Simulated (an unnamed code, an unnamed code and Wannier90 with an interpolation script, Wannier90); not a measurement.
# G0W0 band structure of InAs (F-43m), part 3 of 3

Wanted: quasiparticle gap and band widths of InAs (F-43m) over the whole zone.

unnamed code; r2SCAN, Wannier functions and G0W0, plane waves, PAW. Known limits of the many-body steps: not at the basis limit; screening runs away on this mesh; no spin-orbit coupling; coarse k mesh.

So far. Step 2 (r2SCAN bands): The gap is direct, at Γ. Step 4 (Wannier functions by Wannier90 (As:4p In:5s In:5p) on …): Near the gap the model misses directly solved bands by 4.2 meV r.m.s. and by 38 meV at most in the window tested. This tests the starting bands, not the corrections carried with them.

The database entry behind the starting cell differs from later determinations by our own check (about 0.4 % short), so it need not match the best structure at ambient conditions.

**5. G0W0 at every point of the mesh: 6×6×6 mesh, 252 empty bands, screening to 160 eV**

G0W0 replaces the xc potential by the self-energy, built once from these orbitals. Only a window of levels is corrected, while the sums run over the empty bands that the input names.

This step: G0W0 on r2SCAN, plane waves, PAW.

input.yaml

```yaml
crystal:
  lattice:
    - [0.0, 3.018, 3.018]
    - [3.018, 0.0, 3.018]
    - [3.018, 3.018, 0.0]
  atoms:
    - { symbol: In, position: [0.0, 0.0, 0.0] }
    - { symbol: As, position: [0.75, 0.75, 0.75] }
kpoints:
  mp_grid: { grid: [6, 6, 6] }
hamiltonian:
  xc: r2scan
scf:
  occupations: { method: fixed }
gw:
  n_empty_bands: 252
  ecut_chi: 160.0
  qp_bands: [v3, c2]
  screening: { model: contour_deformation }
```

Launch:

```console
$ dft run input.yaml --threads 12 --pin off --max-ram 22118MiB --backend cpu --events-out ev --progress --plain --runs-dir out
```

Numbers of over 12 decimals in the logs are rounded to 6 here.

The log of the run:

```text
[...]
Crystal: 2 atoms, lattice volume = 54.978 Å³
Basis set: ecut = 500 eV, 1411 PW (Γ), exchange–correlation on 128×128×128 points (64 copies of the dense FFT grid, shifted against one another)
Bands: 18, of which v1, the nominal top of the filled ones, is band 14 counted from 1 (13 counted from 0)
Symmetry: 24 space group operations
[...]
k-points: 16 of 216 (time reversal used)
[...]
SCF iter   1: F=—  HF=-10477.140832 eV  |F-HF|=—  |Δ(HF+E_count)|=         —  Δρ=6.15e-3  dr2=1.16e-2  dr2_τ=8.75e-3  ethr=1.77e-3  ⟨swp⟩=5.0  Hψ=1275  notcnv=0  defer=26
[...]
SCF iter   6: F=-10477.149291 eV  HF=-10477.149291 eV  |F-HF|=1.01e-8  |Δ(HF+E_count)|=   1.76e-7  Δρ=4.86e-6  dr2=8.49e-9  dr2_τ=4.55e-10  ethr=3.57e-10  ⟨swp⟩=3.2  Hψ=1188  notcnv=0
SCF 1 converged in 6 iterations: F = -10477.149291 eV  dr2 = 8.49e-9
[...]
G₀W₀ screening: q 1/16
[... further progress lines ...]
[...]
SCF converged after 6 iterations
Free energy (F): -10477.149291 eV
[...]
Internal energy: -10477.149291 eV  (E = F + TS)
E sigma→0 (E₀):  -10477.149291 eV
Fermi energy:    7.694955 eV
[...]
--- Band table (eV; the first three rows and the last of 16) ---
  k-point 0: bands = [... 10 lower, -4.6364, 7.6950, 7.6950, 7.6950, 7.9733, 11.9747, 11.9747, 11.9747]
  k-point 1: bands = [... 10 lower, -4.3361, 5.2487, 7.3733, 7.3733, 9.3183, 12.4133, 12.4348, 12.4348]
  k-point 2: bands = [... 10 lower, -3.5912, 2.8795, 6.8763, 6.8763, 9.1897, 12.7998, 12.7998, 14.3221]
  k-point 15: bands = [... 10 lower, -2.4630, 1.8497, 4.7874, 4.8561, 11.0985, 11.4920, 14.6574, 15.1920]
--- G₀W₀: contour deformation, 8 samples at zero and on the imaginary axis and 2 off it, 216 q-points, 252 empty bands' worth ---
  eigenvalues of the whole cell's RPA ε∞ on this k-mesh (on a slab, of 1 + 4πα/V) = 172.4752, 172.4752, 172.4752; static W/v taken at q = 0 is 0.005798
  bands read: the sum over 266 bands ends inside a degenerate multiplet in 4 slots, whose members it reads at an even weight; the widest, k=0: bands 266 to 268 (counted from 1) at 1/3 each
    ik  band        ε_KS         Σx   Σc(E_QP)       V_xc       Z   E_QP_lin       E_QP  E_QP is
     0    12      7.6950   -16.6158     0.9459   -15.3681  0.7415     7.3869     7.3932  root
     0    13      7.6950   -16.6158     0.9459   -15.3681  0.7415     7.3869     7.3932  root
     0    14      7.6950   -16.6158     0.9459   -15.3681  0.7415     7.3869     7.3932  root
     0    15      7.9733   -11.0203    -3.5545   -14.4748  0.7602     7.8739     7.8734  root
     0    16     11.9747    -7.4036    -4.2111   -11.5479  0.7436    11.9082    11.9080  root
     1    12      5.2487   -16.2818     1.3897   -14.5445  0.7211     4.8920     4.9010  root
     1    13      7.3733   -16.3319     1.0428   -14.9728  0.7397     7.0499     7.0569  root
     1    14      7.3733   -16.3319     1.0428   -14.9728  0.7397     7.0499     7.0569  root
     1    15      9.3183   -10.1566    -3.6349   -13.7226  0.7543     9.2495     9.2492  root
     1    16     12.4133    -7.8982    -4.3235   -12.1113  0.7358    12.3036    12.3029  root
     2    12      2.8795   -16.5116     2.7067   -13.4655  0.6821     2.5320     2.5400  root
     2    13      6.8763   -16.0827     1.2400   -14.5063  0.7358     6.5317     6.5399  root
     2    14      6.8763   -16.0827     1.2400   -14.5063  0.7358     6.5317     6.5399  root
     2    15      9.1897    -9.2583    -3.7659   -12.9436  0.7582     9.1094     9.1090  root
[...]
15    12      1.8497   -16.9302     3.0927   -13.4842  0.6837     1.4871     1.4964  root
    15    13      4.7874   -15.1273     2.0504   -12.6995  0.7048     4.3975     4.4101  root
    15    14      4.8561   -14.6625     1.9448   -12.3402  0.7081     4.4662     4.4786  root
    15    15     11.0985    -6.8765    -3.9850   -10.6999  0.7505    10.9383    10.9369  root
    15    16     11.4920    -8.5874    -4.3288   -12.8961  0.7381    11.4720    11.4719  root
```

Run time: 2.4 min. Hardware: 12 threads of Arm Neoverse V2, shared host; peak memory 2.7 GiB; 23 min of CPU time.

Numbers from this step:

- bands summed: 266
- RPA ε∞ on this mesh (eigenvalues): 172.5, 172.5, 172.5
- plane waves in the screening matrix: 259
- q-points in the mesh: 216
- G0W0 gap on the mesh: 0.4802 eV
- k of the valence top: 0, 0, 0
- k of the conduction bottom: 0, 0, 0
- starting gap on the mesh: 0.2784 eV
- Z at the valence top: 0.7415
- Z at the conduction bottom: 0.7602
- least direct G0W0 gap on the computed points: 0.4802 eV

The gap on the mesh goes from 0.28 eV to 0.48 eV, a correction of +0.20 eV. Between the two edge states, bare exchange in place of the xc potential would open the gap by 4.70 eV, and correlation takes back 4.50 eV.

**6. Interpolating the corrections**

A script adds the corrections, carried to the Wannier functions and back, to the r2SCAN levels, along the path and on a 13×13×13 mesh.

- G0W0 gap over the zone: 0.48 eV
- valence top at: Γ
- conduction bottom at: Γ
- starting gap over the zone: 0.278 eV
- least direct G0W0 gap: 0.4802 eV
- G0W0 gap on the mesh: 0.4802 eV
- valence width, start: 5.958 eV
- valence width, G0W0: 6.006 eV
- gap by a rigid shift: 0.4798 eV

Levels solved directly plus the interpolated quasiparticle correction. Limits: finite bands, cutoff and mesh; no spin-orbit coupling. The quasiparticle bands at the labelled points (eV, zero at the valence-band top of each set):

| point | band 12 | band 13 | band 14 | band 15 |
| --- | --- | --- | --- | --- |
| Γ | 0.00 | 0.00 | 0.00 | 0.48 |
| halfway | -3.73 | -1.53 | -1.53 | 2.75 |
| X | -6.01 | -2.48 | -2.48 | 1.92 |
| halfway | -5.97 | -2.91 | -2.38 | 2.23 |
| U | -5.86 | -3.45 | -2.08 | 2.57 |
| jump to K | -5.86 | -3.45 | -2.08 | 2.57 |
| halfway | -4.15 | -2.15 | -0.63 | 3.05 |
| Γ | 0.00 | 0.00 | 0.00 | 0.48 |
| halfway | -3.77 | -0.62 | -0.62 | 1.87 |
| L | -5.93 | -1.06 | -1.06 | 1.55 |
| halfway | -5.78 | -2.88 | -1.76 | 3.42 |
| W | -5.85 | -3.13 | -3.03 | 4.81 |
| halfway | -5.94 | -2.83 | -2.79 | 2.96 |
| X | -6.01 | -2.48 | -2.48 | 1.92 |

The same for r2SCAN:

| point | band 12 | band 13 | band 14 | band 15 |
| --- | --- | --- | --- | --- |
| Γ | 0.00 | 0.00 | 0.00 | 0.28 |
| X | -5.96 | -2.41 | -2.41 | 1.82 |
| U | -5.81 | -3.38 | -2.02 | 2.42 |
| K | -5.81 | -3.38 | -2.02 | 2.42 |
| Γ | 0.00 | 0.00 | 0.00 | 0.28 |
| L | -5.91 | -1.02 | -1.02 | 1.34 |
| W | -5.80 | -3.06 | -2.96 | 4.59 |
| X | -5.96 | -2.41 | -2.41 | 1.82 |

The first set of quasiparticle bands as a text plot (rows in eV):

```
    4.6 |                                                +++
    4.1 |                                               +
    3.7 |                                              +    +
    3.2 |    ++             +++++                    ++      +
    2.8 |   +  +          ++     +                  +         +
    2.3 |       ++     +++        ++               +
    1.9 |  +      +++++             +     +++++   +            ++
    1.4 |                                +     +++
    1.0 | +                          +  +
    0.5 |+                            ++
    0.1 |**                         ******
   -0.4 |  *                     ****   * **
   -0.8 | * *                  ** ** *      *****
   -1.3 |  * **              **          *       ****
   -1.7 |      **          **    *  *              * **
   -2.2 |   *    ***   ****     *         *         *  **
   -2.6 |           ***        *  **                 *        ***
   -3.1 |    **        **    **            *          ********
   -3.5 |      *         ****    *
   -4.0 |                       *           *
   -4.4 |       *                            *
   -4.9 |        *             *              *
   -5.3 |         **         **                *
   -5.8 |           *********                   *****************
         Γ           X  U|K            Γ         L        W     X
```

Minima of the lowest conduction band, from levels solved directly at the displaced points, plus the interpolated correction; masses are left empty at degenerate points, on flat bands and where the interpolated correction rules the curvature; G0W0 masses are rough. Conduction valleys, by row:

| point | k (reciprocal lattice) | valleys in the zone | G0W0 level above the valence top (eV) | r2SCAN level above the valence top (eV) | G0W0 principal masses (m_e) | r2SCAN principal masses (m_e) |
| --- | --- | --- | --- | --- | --- | --- |
| Γ | 0.000 0.000 0.000 | 1 | 0.48 | 0.278 | 0.031 0.031 0.031 | 0.024 0.024 0.024 |
| L | 0.000 0.000 -0.500 | 4 | 1.55 | 1.336 | 0.113 0.113 2.058 | 0.117 0.117 1.997 |

Second differences of levels solved directly at the displaced points, plus the interpolated correction, at the quasiparticle band edges; no spin-orbit coupling; left empty where the band is flat or the interpolated correction rules the curvature. Effective masses, by row:

| carrier | point | Cartesian direction | band | r2SCAN mass (m_e) | G0W0 mass (m_e) |
| --- | --- | --- | --- | --- | --- |
| hole | Γ | 100 | 14 | 0.387 | 0.373 |
| hole | Γ | 100 | 13 | 0.387 | 0.373 |
| hole | Γ | 010 | 14 | 0.387 | 0.373 |
| hole | Γ | 010 | 13 | 0.387 | 0.373 |
| hole | Γ | 001 | 14 | 0.387 | 0.373 |
| hole | Γ | 001 | 13 | 0.387 | 0.373 |
| hole | Γ | 110 | 14 | 2.325 | 2.604 |
| hole | Γ | 110 | 13 | 0.387 | 0.373 |
| hole | Γ | 111 | 14 | 0.871 | 0.869 |
| hole | Γ | 111 | 13 | 0.871 | 0.869 |

Corrections by starting level (eV, on the run's own energy scale, so only their differences matter):

| start | correction |
| --- | --- |
| -5.96 | −0.35 |
| -5.68 | −0.34 |
| -4.25 | −0.35 |
| -2.87 | −0.38 |
| -2.44 | −0.37 |
| -2.13 | −0.37 |
| -1.58 | −0.36 |
| -1.02 | −0.34 |
| -0.47 | −0.32 |
| 0.00 | −0.30 |
| 0.00 | −0.30 |
| 0.28 | −0.10 |
| 2.13 | −0.17 |
| 2.60 | −0.01 |
| 3.23 | −0.15 |
| 3.80 | −0.02 |
| 4.67 | −0.15 |
| 5.48 | −0.04 |

**7. r2SCAN+SOC bands, for comparison**

Spin-orbit coupling can split or shift the edges; a non-collinear run measures by how much.

This step: DFT, r2SCAN with spin-orbit coupling, plane waves, PAW.

input.yaml, the sections that differ from step 5:

```yaml
kpoints:
  mp_grid: { grid: [6, 6, 6] }
  band_path:
    path:
      - [[0.0, 0.0, 0.0], [-0.5, -0.5, 0.0], [-0.375, -0.375, 0.25]]
      - [[-0.375, 0.0, 0.375], [0.0, 0.0, 0.0], [0.0, 0.0, 0.5], [-0.5, -0.25, 0.25], [-0.5, -0.5, 0.0]]
    npoints: 10
scf:
  occupations: { method: fermi_dirac, width: 0.02 }
  n_extra_bands: 8
magnetization:
  noncollinear: true
  spin_orbit: true
output:
  eigenvalues: true
# crystal, hamiltonian: as in step 5
# gw: removed
```

The log of the run:

```text
[...]
non-collinear run that drives no moment, with spin-orbit: no starting moment large enough to seed its density (crystal.atoms[].spin), no starting occupations that ask for one, no magnetisation constraint and no magnetic field, so the semilocal B_xc is pinned to zero
Crystal: 2 atoms, lattice volume = 54.978 Å³
Basis set: ecut = 500 eV, 1411 PW (Γ), exchange–correlation on 128×128×128 points (64 copies of the dense FFT grid, shifted against one another)
Bands: 36, of which v1, the nominal top of the filled ones, is band 28 counted from 1 (27 counted from 0)
Symmetry: 24 space group operations + 24 with time reversal
[...]
k-points: 16 of 216 (time reversal used)
Projection manifold: j_resolved (fully-relativistic pseudo-atomic orbitals)
[...]
iter 1 solved again at ethr=1.71e-3 eV; its pass at ethr=3.10e-3 eV (dr2=4.79e-1 eV) is discarded
[...]
SCF iter   7: F=-10464.529083 eV  HF=-10464.529083 eV  |F-HF|=1.27e-8  |Δ(HF+E_count)|=   1.83e-7  Δρ=5.56e-6  dr2=2.79e-8  dr2_τ=2.51e-10  dr2_m=0.00e0 (ungated)  ethr=3.57e-10  |M|=0.00e0 ∫|m|=0.00e0 μB  |m|>n=0.0e0 m-floor=0.0e0 τ_xc=0.0e0  ⟨swp⟩=5.3  Hψ=1946  notcnv=0
SCF 1 converged in 7 iterations: F = -10464.529083 eV  dr2 = 2.79e-8
[...]
SCF converged after 7 iterations
Magnetization: |M| = 0.0000 μB,  M = (+0.0000, +0.0000, +0.0000) μB
Absolute magnetization: 0.0000 μB (∫|m|)
  site 0: m = (+0.0000, +0.0000, +0.0000) μB, |m| = 0.0000 μB  (R = 1.08 Å)
  site 1: m = (+0.0000, +0.0000, +0.0000) μB, |m| = 0.0000 μB  (R = 1.08 Å)
Free energy (F): -10464.529083 eV
[...]
Internal energy: -10464.529046 eV  (E = F + TS)
E sigma→0 (E₀):  -10464.529065 eV
Entropy (-TS):   -0.000037 eV (-0.018 meV/atom)
Fermi energy:    7.896929 eV
[...]
--- Band table (eV; the first three rows and the last of 16) ---
  k-point 0: bands = [... 24 lower, 7.8036, 7.8036, 7.8036, 7.8036, 7.9762, 7.9762, 11.6562, 11.6562, ... 4 higher]
  k-point 1: bands = [... 24 lower, 7.2517, 7.2517, 7.4787, 7.4904, 9.3144, 9.3144, 12.2120, 12.2120, ... 4 higher]
  k-point 2: bands = [... 24 lower, 6.7486, 6.7486, 6.9860, 6.9961, 9.1867, 9.1867, 12.6795, 12.6795, ... 4 higher]
  k-point 15: bands = [... 24 lower, 4.7380, 4.7908, 4.8234, 4.9082, 11.0546, 11.1325, 11.4465, 11.5350, ... 4 higher]
```

Elapsed: 4.8 s, on 12 threads; peak memory 1 GiB; 49 s of CPU time.

Numbers from this step:

```yaml
filled_bands: 28
gap: 0.1726 eV
valence_top_at: Γ
conduction_bottom_at: Γ
least_direct_gap: 0.1726 eV
```

The gap stands −0.11 eV against r2SCAN.

The electronic bands at the labelled points (eV, zero at the top of the highest nominally filled band):

| point | band 25 | band 26 | band 27 | band 28 | band 29 | band 30 | band 31 | band 32 |
| --- | --- | --- | --- | --- | --- | --- | --- | --- |
| Γ | 0.00 | 0.00 | 0.00 | 0.00 | 0.17 | 0.17 | 3.85 | 3.85 |
| halfway | -1.63 | -1.63 | -1.55 | -1.55 | 2.46 | 2.46 | 3.05 | 3.05 |
| X | -2.53 | -2.53 | -2.52 | -2.52 | 1.71 | 1.71 | 2.25 | 2.25 |
| halfway | -2.96 | -2.94 | -2.43 | -2.42 | 1.98 | 2.00 | 2.88 | 2.90 |
| U | -3.50 | -3.49 | -2.14 | -2.13 | 2.31 | 2.31 | 4.51 | 4.56 |
| jump to K | -3.50 | -3.49 | -2.14 | -2.13 | 2.31 | 2.31 | 4.51 | 4.56 |
| halfway | -2.20 | -2.19 | -0.72 | -0.71 | 2.62 | 2.66 | 4.68 | 4.86 |
| Γ | 0.00 | 0.00 | 0.00 | 0.00 | 0.17 | 0.17 | 3.85 | 3.85 |
| halfway | -0.82 | -0.82 | -0.59 | -0.58 | 1.52 | 1.52 | 4.76 | 4.76 |
| L | -1.26 | -1.26 | -1.02 | -1.02 | 1.23 | 1.23 | 4.85 | 4.85 |
| halfway | -2.93 | -2.91 | -1.83 | -1.80 | 3.07 | 3.08 | 4.26 | 4.32 |
| W | -3.22 | -3.14 | -3.12 | -3.01 | 4.39 | 4.48 | 4.54 | 4.59 |
| halfway | -2.90 | -2.88 | -2.83 | -2.77 | 2.62 | 2.70 | 3.10 | 3.16 |
| X | -2.53 | -2.53 | -2.52 | -2.52 | 1.71 | 1.71 | 2.25 | 2.25 |

**8. Results**

| Property | Result |
| --- | --- |
| r2SCAN gap | 0.28 eV |
| G0W0 gap over the zone | 0.48 eV, direct |
| least direct G0W0 gap, in the model | 0.48 eV |
| with the spin-orbit change | 0.37 eV |
| GW settings | 6×6×6 mesh, 252 empty bands, screening to 160 eV |
| known limits | not at the basis limit; screening runs away on this mesh; no spin-orbit coupling; coarse k mesh |

The Wannier model follows the r2SCAN bands to 4 meV r.m.s. near the gap. The G0W0 gap over the zone is 0.48 eV, direct, from Γ to Γ; on the mesh alone it is 0.48 eV, nearly the same. The valence width in the model goes from 5.96 eV to 6.01 eV. r2SCAN+SOC gives a gap of 0.17 eV on the same path, a spin-orbit change of −0.11 eV that would bring the G0W0 gap to 0.37 eV. Bands and cutoff are finite, so the gap is not at the basis limit. The miss can reach some tenths of an eV and take either sign; the mesh is an error of its own. Beside the filled d shell of In, one-shot G0W0 from a semilocal start often leaves the gap short. Above the frozen window of the model the interpolated levels need not meet the computed ones, even at points of the mesh. The 6×6×6 mesh is coarse for this cell (its supercell is 26 Å along the shortest edge). The RPA ε∞ on it, from the r2SCAN start, is 172.48; such meshes misread the long-range screening, most where the gap is narrow. On this mesh the RPA ε∞ passes 90, more than nearly any semiconductor shows; a coarse mesh does this where one point with a narrow direct gap carries much weight. The screening is then too strong, and the G0W0 gap should not be taken as the material's.

[Paths, hosts, dates, memory and timing lines, banners, echoed tables and standing remarks are left out of the program output.]

[Logs are printed without paths, hosts, clocks, repeated set-up lines and the standing remarks that a program may print on its own settings, such as how far it seeks lower states.]

[Runs of the session that timed out or met a known fault of the program may be left out.]

[Hosts, paths, dates, database ids (printed as entryN), source tags and the programs' standing remarks are cut or masked in the printed files.]
